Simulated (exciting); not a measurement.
## Core excitons at the N K edge of C3N4

Aim: the N K absorption edge of C3N4 with the electron–hole interaction treated explicitly, and what each term of the kernel does.

Calculated with exciting sodium; X-ray absorption, core-level Bethe-Salpeter equation, exchange and statically screened direct term, Tamm-Dancoff, all-electron LAPW+lo LDA.

**1. The starting structure**

It takes space group R3m (No. 160, trigonal). The conventional cell has a = 4.784 Å, b = 4.784 Å, c = 10.707 Å, α = 90.00°, β = 90.00°, γ = 120.00°. Nearest to N lie 2 C at 1.33 Å. Nearest to N lie 3 C at 1.46 Å. Nearest to C lie 3 N at 1.33 to 1.46 Å. Farther neighbours and most contacts between anions are not listed.

As a file:

```xyz
7
Lattice="2.3922 1.3811 3.5689 -2.3922 1.3811 3.5689 0.0000 -2.7623 3.5689" Properties=species:S:1:pos:R:3 pbc="T T T"
N    -1.1712    0.6762    3.5687
N     0.0000    0.0000    7.1264
N     0.0000   -1.3524    3.5687
N     1.1712    0.6762    3.5687
C    -1.1261   -0.6502    3.5670
C     1.1261   -0.6502    3.5670
C     0.0000    1.3003    3.5670
```

Differences between curves are given as r.m.s. difference over r.m.s. height.

**2. The self-consistent potential**

The species files are the program's own, with muffin-tin radii set in the input.

input.xml

```
<input>
  <title>C3N4</title>
  <structure speciespath="." autormt="false" epslat="1.0e-5">
    <crystal>
      <basevect>4.5206347971 2.6099897170 6.7442307379</basevect>
      <basevect>-4.5206347971 2.6099897170 6.7442307379</basevect>
      <basevect>0.0000000000 -5.2199794341 6.7442307379</basevect>
    </crystal>
    <species speciesfile="N.xml" rmt="1.216">
      <atom coord="0.1701150000 0.6597020000 0.1701150000"/>
      <atom coord="0.6656050000 0.6656050000 0.6656050000"/>
      <atom coord="0.1701150000 0.1701150000 0.6597020000"/>
      <atom coord="0.6597020000 0.1701150000 0.1701150000"/>
    </species>
    <species speciesfile="C.xml" rmt="1.216">
      <atom coord="0.0193280000 0.4900670000 0.4900670000"/>
      <atom coord="0.4900670000 0.0193280000 0.4900670000"/>
      <atom coord="0.4900670000 0.4900670000 0.0193280000"/>
    </species>
  </structure>
  <groundstate do="fromscratch" xctype="LDA_PW" ngridk="4 4 4" rgkmax="6.5" gmaxvr="14" nempty="8" swidth="0.001" maxscl="100" epsengy="1e-5"/>
</input>
```

The run is started by

```
$ OMP_NUM_THREADS=1 mpirun -n 2 exciting
```

The log of the run:

```text
EXCITING SODIUM started
********************************************************************************
* Ground-state run starting from atomic densities                              *
********************************************************************************
+ Starting initialization                                                      +
 Lattice vectors (cartesian) :
      4.5206347971      2.6099897170      6.7442307379
     -4.5206347971      2.6099897170      6.7442307379
      0.0000000000     -5.2199794341      6.7442307379
 Reciprocal lattice vectors (cartesian) :
      0.6949450231      0.4012266962      0.3105461814
     -0.6949450231      0.4012266962      0.3105461814
      0.0000000000     -0.8024533923      0.3105461814
 Unit cell volume                           :     477.4433959875
 Brillouin zone volume                      :       0.5195384741
 Species :    1 (N)
     parameters loaded from                 :    N.xml
     name                                   :    nitrogen
     nuclear charge                         :      -7.00000000
     electronic charge                      :       7.00000000
     atomic mass                            :   25532.72506000
     muffin-tin radius                      :       1.21600000
     # of radial points in muffin-tin       :     250
     atomic positions (lattice) :
       1 :   0.15078700  0.16963500  0.68004800
       2 :   0.64627700  0.17553800  0.17553800
       3 :   0.15078700  0.68004800  0.16963500
       4 :   0.64037400  0.68004800  0.68004800
 Species :    2 (C)
     parameters loaded from                 :    C.xml
     name                                   :    carbon
     nuclear charge                         :      -6.00000000
     electronic charge                      :       6.00000000
     atomic mass                            :   21894.16673000
     muffin-tin radius                      :       1.21600000
     # of radial points in muffin-tin       :     250
     atomic positions (lattice) :
       1 :   0.00000000  0.00000000  0.00000000
       2 :   0.47073900  0.52926100  0.00000000
       3 :   0.47073900  0.00000000  0.52926100
 Total number of atoms per unit cell        :       7
 Spin treatment                             :    spin-unpolarised
 Number of Bravais lattice symmetries       :      12
 Number of crystal symmetries               :       6
 k-point grid                               :       4    4    4
 Total number of k-points                   :      20
 k-point set is reduced with crystal symmetries
 R^MT_min * |G+k|_max (rgkmax)              :       6.50000000
 Species with R^MT_min                      :       1 (N)
 Maximum |G+k| for APW functions            :       5.34539474
 Maximum |G| for potential and density      :      14.00000000
 G-vector grid sizes                        :      40    40    40
 Total number of G-vectors                  :   22075
 Maximum angular momentum used for
     APW functions                          :       8
     computing H and O matrix elements      :       8
     potential and density                  :       8
     inner part of muffin-tin               :       2
 Total nuclear charge                       :     -46.00000000
 Total electronic charge                    :      46.00000000
 Total core charge                          :      14.00000000
 Total valence charge                       :      32.00000000
 Number of empty states                     :       8
 Total number of valence states             :      25
 Maximum Hamiltonian size                   :    1271
 Maximum number of plane-waves              :    1243
 Total number of local-orbitals             :      28
 Exchange-correlation type                  :       3
     Perdew-Wang, Phys. Rev. B 45, 13244 (1992)
 Smearing scheme                            :    Gaussian
 Smearing width                             :       0.00100000
 Using multisecant Broyden potential mixing
+ Ending initialization                                                        +
********************************************************************************
* Groundstate module started                                                   *
********************************************************************************
 Output level for this task is set to normal
+ Self-consistent loop started                                                 +
 Density and potential initialised from atomic data
+ SCF iteration number :    1                                                  +
 Total energy                               :      -338.54221082
 _______________________________________________________________
 Fermi energy                               :         0.09222019
 Kinetic energy                             :       324.30150262
 Coulomb energy                             :      -621.17628342
 Exchange energy                            :       -38.54086388
 Correlation energy                         :        -3.12656614
 DOS at Fermi energy (states/Ha/cell)       :         0.00000000
 Electron charges :
     core                                   :        14.00000000
     core leakage                           :         0.00216298
     valence                                :        32.00000000
     interstitial                           :        15.37683915
     charge in muffin-tin spheres :
                  atom     1     N          :         5.06444843
                  atom     2     N          :         4.74591983
                  atom     3     N          :         5.06444843
                  atom     4     N          :         5.06444843
                  atom     5     C          :         3.56129858
                  atom     6     C          :         3.56129858
                  atom     7     C          :         3.56129858
     total charge in muffin-tins            :        30.62316085
     total charge                           :        46.00000000
 Estimated fundamental gap                  :         0.13442715
        valence-band maximum at    1      0.0000  0.0000  0.0000
     conduction-band minimum at    1      0.0000  0.0000  0.0000
[... further iterations ...]
| Convergence targets achieved. Performing final SCF iteration                 +
 Total energy                               :      -330.92328938
 _______________________________________________________________
 Fermi energy                               :         0.17239512
 Kinetic energy                             :       328.71355095
 Coulomb energy                             :      -618.49776532
 Exchange energy                            :       -38.03537852
 Correlation energy                         :        -3.10369649
 DOS at Fermi energy (states/Ha/cell)       :         0.00000000
 Electron charges :
     core                                   :        14.00000000
     core leakage                           :         0.00216213
     valence                                :        32.00000000
     interstitial                           :        16.18192682
     charge in muffin-tin spheres :
                  atom     1     N          :         4.73041832
                  atom     2     N          :         4.66751035
                  atom     3     N          :         4.73041832
                  atom     4     N          :         4.73041832
                  atom     5     C          :         3.65310262
                  atom     6     C          :         3.65310262
                  atom     7     C          :         3.65310262
     total charge in muffin-tins            :        29.81807318
     total charge                           :        46.00000000
 Estimated fundamental gap                  :         0.04733848
        valence-band maximum at    1      0.0000  0.0000  0.0000
     conduction-band minimum at    1      0.0000  0.0000  0.0000
+ Self-consistent loop stopped                                                 +
 STATE.OUT is written
********************************************************************************
* Groundstate module stopped                                                   *
********************************************************************************
 Total time spent (seconds)                 :       465.32
| EXCITING SODIUM stopped                                                      =
```

The job ended after 7.8 min (2 MPI ranks of Arm Neoverse V1, shared host).

The mesh shows a gap of 1.29 eV. Core levels (Dirac, from the valence top):

```
atom  level  energy (eV)
   N  1s1/2       -373.1
   C  1s1/2       -265.4
```

**3. A richer basis for the empty states**

Each species file gets more local orbitals, built from u and its energy derivative at 0.15 Ha and u at 0.9 Ha.

input.xml is that of step 2.

SPECIES.xml, added lines

```
<lo l="L">  <!-- L = 0, 1, 2 -->
  <wf matchingOrder="0" trialEnergy="0.1500" searchE="false"/>
  <wf matchingOrder="1" trialEnergy="0.1500" searchE="false"/>
  <wf matchingOrder="0" trialEnergy="0.9000" searchE="false"/>
</lo>
```

The run is started by

```
$ OMP_NUM_THREADS=1 mpirun -n 2 exciting
```

The log of the run:

```text
EXCITING SODIUM started
********************************************************************************
* Ground-state run starting from atomic densities                              *
********************************************************************************
+ Starting initialization                                                      +
[... lattice and species ...]
 Spin treatment                             :    spin-unpolarised
 Number of Bravais lattice symmetries       :      12
[...]
valence-band maximum at    1      0.0000  0.0000  0.0000
     conduction-band minimum at    1      0.0000  0.0000  0.0000
+ Self-consistent loop stopped                                                 +
 STATE.OUT is written
********************************************************************************
* Groundstate module stopped                                                   *
********************************************************************************
 Total time spent (seconds)                 :       508.53
| EXCITING SODIUM stopped                                                      =
[key lines of the parts left out:]
Total energy                               :      -330.92418479
Fermi energy                               :         0.17250256
```

It took 8.5 min on 2 MPI ranks.

Against the first ground state the total energy moves by -3 meV an atom and the gap by 0.00 eV.

[end of part 1 of 3]

[Banner, clock and machine lines of the logs are left out without a mark of their own.]

[Logs are printed without paths, hosts, clocks, repeated set-up lines and the standing remarks that a program may print on its own settings, such as how far it seeks lower states.]

[Hosts, paths, dates, database ids (printed as entryN), source tags and the programs' standing remarks are cut or masked in the printed files.]
